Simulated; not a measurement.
# MgF2 (Sellaite, P4_2/mnm): modes against biaxial strain in the (001) plane, that of a and b, part 3 of 4

Aim: how do the optical modes of MgF2 (Sellaite, P4_2/mnm) shift and split under this strain?

DFT PBEsol, scalar-relativistic, plane waves, PAW; PAW set soft_1.

So far, mean high-frequency dielectric constant: step 4 (modes at rest) 2.04.

## Step 6: Modes of this member: biaxial strain of +4 % in the (001) plane, that of a and b

The zone-centre modes follow for biaxial strain of +4 % in the (001) plane, that of a and b, with the response to a field.

The input, input.yaml:

```yaml
crystal:
  lattice:
    - [4.8256797503, 0.0, 0.0]
    - [0.0, 4.8256797503, 0.0]
    - [0.0, 0.0, 2.997143472]
  atoms:
    - { symbol: F, position: [0.3046082477, 0.3046082477, 0.0] }
    - { symbol: F, position: [0.1953917523, 0.8046082477, 0.5] }
    - { symbol: F, position: [0.6953917523, 0.6953917523, 0.0] }
    - { symbol: F, position: [0.8046082477, 0.1953917523, 0.5] }
    - { symbol: Mg, position: [0.0, 0.0, 0.0] }
    - { symbol: Mg, position: [0.5, 0.5, 0.5] }
kpoints:
  mp_grid: { grid: [8, 8, 8] }
hamiltonian:
  xc: pbesol
  pseudopotentials: { kind: paw, paw: { folder: soft_1 }, xc_functional: pbe }
scf:
  occupations: { method: fixed }
output:
  eigenvalues: true
phonons:
  method: dfpt
  dielectric: true
  rigid_motions: translations
```

Started as:

```sh
dft run input.yaml --threads 4 --pin off --max-ram 16384MiB --backend cpu --events-out ev --progress --plain --runs-dir out
```

Numbers of over 12 decimals in the logs are rounded to 6 here.

Output:

```text
[...]
Crystal: 6 atoms, lattice volume = 69.795 Å³
Basis set: ecut = 420 eV, 1367 PW (Γ), exchange–correlation on 72×72×48 points (8 copies of the dense FFT grid, shifted against one another)
Bands: 30, of which v1, the nominal top of the filled ones, is band 24 counted from 1 (23 counted from 0)
Symmetry: 16 space group operations
k-points: 260 of 512 (irreducible under 1 space group operation, time reversal used)
[...]
SCF iter   1: F=—  HF=-7037.954709 eV  |F-HF|=—  |Δ(HF+E_count)|=         —  Δρ=1.16e-1  dr2=6.26e0  ethr=3.10e-3  ⟨swp⟩=4.8  Hψ=31776  notcnv=0  defer=1003
[...]
SCF iter  10: F=-7035.789013 eV  HF=-7035.789013 eV  |F-HF|=2.73e-12  |Δ(HF+E_count)|=  3.59e-10  Δρ=9.01e-8  dr2=2.15e-12  ethr=1.00e-12  ⟨swp⟩=11.9  Hψ=48914  notcnv=0
SCF 1 converged in 10 iterations: F = -7035.789013 eV  dr2 = 2.15e-12
[...]
SCF converged after 10 iterations
Free energy (F): -7035.789013 eV
[...]
Internal energy: -7035.789013 eV  (E = F + TS)
E sigma→0 (E₀):  -7035.789013 eV
Fermi energy:    1.632809 eV
[...]
--- Band table (eV; the first three rows and the last of 260) ---
  k-point 0: bands = [... 20 lower, 0.9810, 1.2864, 1.2864, 1.6328, 8.2392, 13.4093, 13.4093, 15.1875, ... 2 higher]
  k-point 1: bands = [... 20 lower, 0.6692, 1.2438, 1.2438, 1.5751, 8.7144, 13.7623, 13.7623, 15.3659, ... 2 higher]
  k-point 2: bands = [... 20 lower, 0.0926, 1.1199, 1.1199, 1.3938, 9.8978, 14.6421, 14.6421, 15.5227, ... 2 higher]
  k-point 259: bands = [... 20 lower, 1.0655, 1.0655, 1.1263, 1.1263, 14.0359, 14.0359, 14.5179, 14.5179, ... 2 higher]
[...]
ASR residual: 4.559e-5 → 0.000e0 eV/Å²; symmetrization residual: 1.883e-6 eV/Å²
  ASR residual per site (eV/Å²): 3.83e-5 3.83e-5 3.83e-5 3.83e-5 4.56e-5 4.56e-5
[...]
ε∞ (high-frequency dielectric tensor):
        2.013887     0.000000     0.000000
        0.000000     2.013887     0.000000
        0.000000     0.000000     2.031608
  ε⁰ (static dielectric tensor: ions relaxed, cell fixed):
        6.440180     0.000000     0.000000
        0.000000     6.440180    -0.000000
        0.000000    -0.000000     4.694853
  ε⁰ − ε∞ (ionic part):
        4.426293     0.000000     0.000000
        0.000000     4.426293    -0.000000
        0.000000    -0.000000     2.663245
[...]
Born effective charges Z* (e; rows j = field, columns β = displacement):
    site 0:
        -0.99874   -0.23501    0.00000
        -0.23501   -0.99874    0.00000
         0.00000    0.00000   -1.03099
    site 1:
        -0.99874    0.23501    0.00000
         0.23501   -0.99874    0.00000
         0.00000    0.00000   -1.03099
    site 2:
        -0.99874   -0.23501    0.00000
        -0.23501   -0.99874    0.00000
         0.00000    0.00000   -1.03099
    site 3:
        -0.99874    0.23501    0.00000
         0.23501   -0.99874    0.00000
         0.00000    0.00000   -1.03099
    site 4:
         1.99748    0.06432    0.00000
         0.06432    1.99748    0.00000
         0.00000    0.00000    2.06197
    site 5:
         1.99748   -0.06432    0.00000
        -0.06432    1.99748    0.00000
         0.00000    0.00000    2.06197
  Z* charge neutrality: 2.555e-5 e pre-enforcement
[...]
optical modes at Γ without the LO–TO term, one row a degenerate level:
      ω (cm⁻¹)  modes    IR ((D/Å)²/amu)
        108.47      1             0.0000
        186.91      1             0.0000
        239.44      2             8.0379
        273.56      2             0.0000
        276.89      1             0.0000
        301.86      2            10.2229
        341.40      1             0.0000
        389.69      1            13.2348
        399.60      1             0.0000
        437.27      2             7.1311
        453.77      1             0.0000
  optical modes at Γ + LO–TO along q̂ = [1.0000, 0.0000, 0.0000]:
      ω (cm⁻¹)  modes    IR ((D/Å)²/amu)
        108.47      1             0.0000
        186.91      1             0.0000
[...]
optical modes at Γ + LO–TO along q̂ = [0.0000, 1.0000, 0.0000]:
      ω (cm⁻¹)  modes    IR ((D/Å)²/amu)
[...]
564.30      1            11.4857
  optical modes at Γ + LO–TO along q̂ = [0.0000, 0.0000, 1.0000]:
      ω (cm⁻¹)  modes    IR ((D/Å)²/amu)
        108.47      1             0.0000
        186.91      1             0.0000
        239.44      2             8.0379
        273.56      2             0.0000
        276.89      1             0.0000
        301.86      2            10.2229
        341.40      1             0.0000
        399.60      1             0.0000
        437.27      2             7.1311
        453.77      1             0.0000
        592.39      1            13.2348
```

The job ended after 93 s (4 threads of Arm Neoverse V2, shared host; peak memory 2 GiB).

This step gave:

```yaml
sum_rule_residual_before_enforcement: 4.56e-5 eV/Å²
miss_of_the_charge_sum_rule: 2.55e-5 e
highest_optical_mode_at_the_zone_centre_no_lo_to_term: 453.8 cm⁻¹
lowest_optical_zone_centre_mode: 108.5 cm⁻¹
mean_high_frequency_dielectric_constant: 2.020
largest_born_charge_third_of_the_trace: 2.019 e
mean_static_dielectric_constant: 5.858
top_of_the_zone_centre_spectrum_with_the_field: 592.4 cm⁻¹
```

Without the LO-TO term. Patterns of degenerate modes are one choice out of their space. The modes at Γ (shares of kinetic energy by element, %):

```
mode  frequency (cm⁻¹)  symmetry  F %  Mg %
   1               0.0  acoustic   61    39
   2               0.0  acoustic   61    39
   3               0.0  acoustic   61    39
   4             108.5       B1g  100     0
   5             186.9       B1u   49    51
   6             239.4        Eu   71    29
   7             239.4        Eu   71    29
   8             273.6        Eg  100     0
   9             273.6        Eg  100     0
  10             276.9       A2g  100     0
  11             301.9        Eu   32    68
  12             301.9        Eu   32    68
  13             341.4       A1g  100     0
  14             389.7       A2u   39    61
  15             399.6       B1u   51    49
  16             437.3        Eu   36    64
  17             437.3        Eu   36    64
  18             453.8       B2g  100     0
```

Transverse modes. Lines of the infrared spectrum (strongest = 100):

```
position (cm⁻¹)  label  relative intensity
            108    B1g                 0.0
            187    B1u                 0.0
            239     Eu                  61
            274     Eg                 0.0
            277    A2g                 0.0
            302     Eu                  77
            341    A1g                 0.0
            390    A2u                 100
            400    B1u                 0.0
            437     Eu                  54
            454    B2g                 0.0
```

Without the LO-TO term the lowest optical mode is real, 108 cm⁻¹, and the highest lies at 453.8 cm⁻¹.

## Step 7: A member of the series: biaxial strain of -4 % in the (001) plane, that of a and b

The cell takes a biaxial strain of -4 % in the (001) plane, that of a and b. The strained lengths are held, while the rest of the cell and the atoms relax.

input.yaml, the sections that differ from step 6:

```yaml
crystal:
  lattice:
    - [4.4544736159, 0.0, 0.0]
    - [0.0, 4.4544736159, 0.0]
    - [0.0, 0.0, 3.1285020219]
  atoms:
    - { symbol: F, position: [0.3042914632, 0.3042914632, 0.0] }
    - { symbol: F, position: [0.1957085368, 0.8042914632, 0.5] }
    - { symbol: F, position: [0.6957085368, 0.6957085368, 0.0] }
    - { symbol: F, position: [0.8042914632, 0.1957085368, 0.5] }
    - { symbol: Mg, position: [0.0, 0.0, 0.0] }
    - { symbol: Mg, position: [0.5, 0.5, 0.5] }
output:
  forces: true
  stress: true
  eigenvalues: true
relax:
  adjacent_minimum: "off"
  f_tol: 0.001
  max_steps: 60
  cell: { stress_tol: 0.01, fix: [a, b, gamma] }
# kpoints, hamiltonian, scf: as in step 6
# phonons: removed
```

Output:

```text
[...]
Crystal: 6 atoms, lattice volume = 62.077 Å³
Basis set: ecut = 420 eV, 1227 PW (Γ), exchange–correlation on 60×60×48 points (8 copies of the dense FFT grid, shifted against one another)
Bands: 30, of which v1, the nominal top of the filled ones, is band 24 counted from 1 (23 counted from 0)
Symmetry: 16 space group operations
[...]
k-points: 75 of 512
[...]
cell:  # Å, volume = 62.5661 Å³
    - [4.4544736159, 0, 0]
    - [0, 4.4544736159, 0]
    - [0, 0, 3.153160]
  atoms:
    - { symbol: F, position: [0.304822, 0.304822, 0] }
    - { symbol: F, position: [0.195178, 0.804822, 0.500000] }
    - { symbol: F, position: [0.695178, 0.695178, 0] }
    - { symbol: F, position: [0.804822, 0.195178, 0.500000] }
    - { symbol: Mg, position: [0, 0, 0] }
    - { symbol: Mg, position: [0.5, 0.5, 0.500000] }
[key lines of the parts left out:]
SCF converged after 7 iterations
Free energy (F): -7035.769333 eV
Fermi energy:    2.736985 eV
P = ⅓ Tr σ = 5.4511 GPa (54.511 kbar)
```

It took 11 s on 4 threads; peak memory 0.38 GiB; 41 s of CPU time.

The steps of the relaxation:

```
step  energy less that of the first step (eV)  largest force component (eV/Å)  pressure (GPa)  volume (Å³)
   1                                   0.0000                          0.0157            6.46        62.08
   2                                  -0.0010                          0.0017            6.08        62.25
   3                                  -0.0012                          0.0026            5.44        62.55
   4                                  -0.0012                          0.0004            5.44        62.55
  5*                                  -0.0026                          0.0004            5.49        62.55
   6                                  -0.0025                          0.0001            5.45        62.57
  7*                                  -0.0026                          0.0002            5.45        62.57
```

Relaxation steps marked * repeat the geometry before them on a plane-wave basis chosen anew for their cell, so energy and pressure can jump there.

The run keeps the 16 symmetry operations that it works with, so distortions that break them were not tested.

```
conventional cell, symmetrised  before  after  change
                         a (Å)   4.454  4.454  +0.0 %
                         b (Å)   4.454  4.454  +0.0 %
                         c (Å)   3.129  3.153  +0.8 %
              volume (Å³/atom)   10.35  10.43  +0.8 %
```

The relaxed structure:

```xyz
6
Lattice="4.4545 0.0000 0.0000 0.0000 4.4545 0.0000 0.0000 0.0000 3.1532" Properties=species:S:1:pos:R:3 pbc="T T T"
F     1.3578    1.3578    0.0000
F     0.8694    3.5851    1.5766
F     3.0967    3.0967    0.0000
F     3.5851    0.8694    1.5766
Mg    0.0000    0.0000    0.0000
Mg    2.2272    2.2272    1.5766
```

This step gave:

- pressure: 5.451 GPa
- gap on the k-mesh: 7.142 eV
- volume per atom: 10.43 Å³

The largest force component left is 0.15 meV/Å.

## Step 8: Zone-centre modes of the member: biaxial strain of -4 % in the (001) plane, that of a and b

The zone-centre modes follow for biaxial strain of -4 % in the (001) plane, that of a and b, with the response to a field.

input.yaml, the sections that differ from step 7:

```yaml
crystal:
  lattice:
    - [4.4544736159, 0.0, 0.0]
    - [0.0, 4.4544736159, 0.0]
    - [0.0, 0.0, 3.1531599153]
  atoms:
    - { symbol: F, position: [0.3048215339, 0.3048215339, 0.0] }
    - { symbol: F, position: [0.1951784661, 0.8048215339, 0.5] }
    - { symbol: F, position: [0.6951784661, 0.6951784661, 0.0] }
    - { symbol: F, position: [0.8048215339, 0.1951784661, 0.5] }
    - { symbol: Mg, position: [0.0, 0.0, 0.0] }
    - { symbol: Mg, position: [0.5, 0.5, 0.5] }
output:
  eigenvalues: true
phonons:
  method: dfpt
  dielectric: true
  rigid_motions: translations
# kpoints, hamiltonian, scf: as in step 7
# relax: removed
```

Output:

```text
[...]
Crystal: 6 atoms, lattice volume = 62.566 Å³
Basis set: ecut = 420 eV, 1243 PW (Γ), exchange–correlation on 60×60×48 points (8 copies of the dense FFT grid, shifted against one another)
Bands: 30, of which v1, the nominal top of the filled ones, is band 24 counted from 1 (23 counted from 0)
Symmetry: 16 space group operations
k-points: 260 of 512 (irreducible under 1 space group operation, time reversal used)
[...]
ω (cm⁻¹)  modes    IR ((D/Å)²/amu)
[...]
optical modes at Γ + LO–TO along q̂ = [0.0000, 1.0000, 0.0000]:
      ω (cm⁻¹)  modes    IR ((D/Å)²/amu)
[...]
optical modes at Γ + LO–TO along q̂ = [0.0000, 0.0000, 1.0000]:
      ω (cm⁻¹)  modes    IR ((D/Å)²/amu)
[...]
465.87      1             0.0000
        525.36      2            14.8147
        554.61      1             0.0000
        617.54      1            13.6695
[key lines of the parts left out:]
SCF converged after 10 iterations
Free energy (F): -7035.769333 eV
Fermi energy:    2.736985 eV
```

Elapsed: 78 s, on 4 threads; peak memory 1.8 GiB.

This step gave:

```yaml
sum_rule_residual_before_enforcement: 3.01e-5 eV/Å²
miss_of_the_charge_sum_rule: 3.08e-5 e
highest_optical_mode_at_the_zone_centre_no_lo_to_term: 554.6 cm⁻¹
lowest_optical_zone_centre_mode: 31.45 cm⁻¹
mean_high_frequency_dielectric_constant: 2.060
largest_born_charge_third_of_the_trace: 2.003 e
mean_static_dielectric_constant: 5.616
top_of_the_zone_centre_spectrum_with_the_field: 658.9 cm⁻¹
```

Without the LO-TO term. Patterns of degenerate modes are one choice out of their space. The modes at Γ (shares of kinetic energy by element, %):

```
mode  frequency (cm⁻¹)  symmetry  F %  Mg %
   1               0.0  acoustic   61    39
   2               0.0  acoustic   61    39
   3               0.0  acoustic   61    39
   4              31.4       B1g  100     0
   5             208.3       B1u   41    59
   6             218.8        Eu   70    30
   7             218.8        Eu   70    30
   8             288.6       A2g  100     0
   9             296.7        Eg  100     0
  10             296.7        Eg  100     0
  11             399.0       A2u   39    61
  12             411.8        Eu   19    81
  13             411.8        Eu   19    81
  14             437.8       B1u   59    41
  15             465.9       A1g  100     0
  16             525.4        Eu   50    50
  17             525.4        Eu   50    50
  18             554.6       B2g  100     0
```

Displacements in mode 4 (31.4 cm⁻¹), the largest set to 1:
```
F1   1.00 -1.00  0.00
F2  -1.00 -1.00  0.00
F3  -1.00  1.00  0.00
F4   1.00  1.00  0.00
Mg5  0.00  0.00  0.00
Mg6  0.00  0.00  0.00
```

Displacements in mode 7 (218.8 cm⁻¹), the largest set to 1:
```
F1   0.00 -0.51  0.00
F2   0.86  1.00  0.00
F3   0.00 -0.51  0.00
F4   0.86  1.00  0.00
Mg5 -0.53 -0.14  0.00
Mg6 -0.81 -0.63  0.00
```

Transverse modes. Infrared lines, with heights relative to the strongest:

```
position (cm⁻¹)  label  relative intensity
             31    B1g                 0.0
            208    B1u                 0.0
            219     Eu                  53
            289    A2g                 0.0
            297     Eg                 0.0
            399    A2u                  92
            412     Eu                  10
            438    B1u                 0.0
            466    A1g                 0.0
            525     Eu                 100
            555    B2g                 0.0
```

Without the LO-TO term the lowest optical mode is real, 31.4 cm⁻¹, and the highest lies at 554.6 cm⁻¹.

(Part 3 of 4 ends here.)

[Logs are printed without paths, hosts, clocks, repeated set-up lines and the standing remarks that a program may print on its own settings, such as how far it seeks lower states.]

[Hosts, paths, dates, database ids (printed as entryN), source tags and the programs' standing remarks are cut or masked in the printed files.]
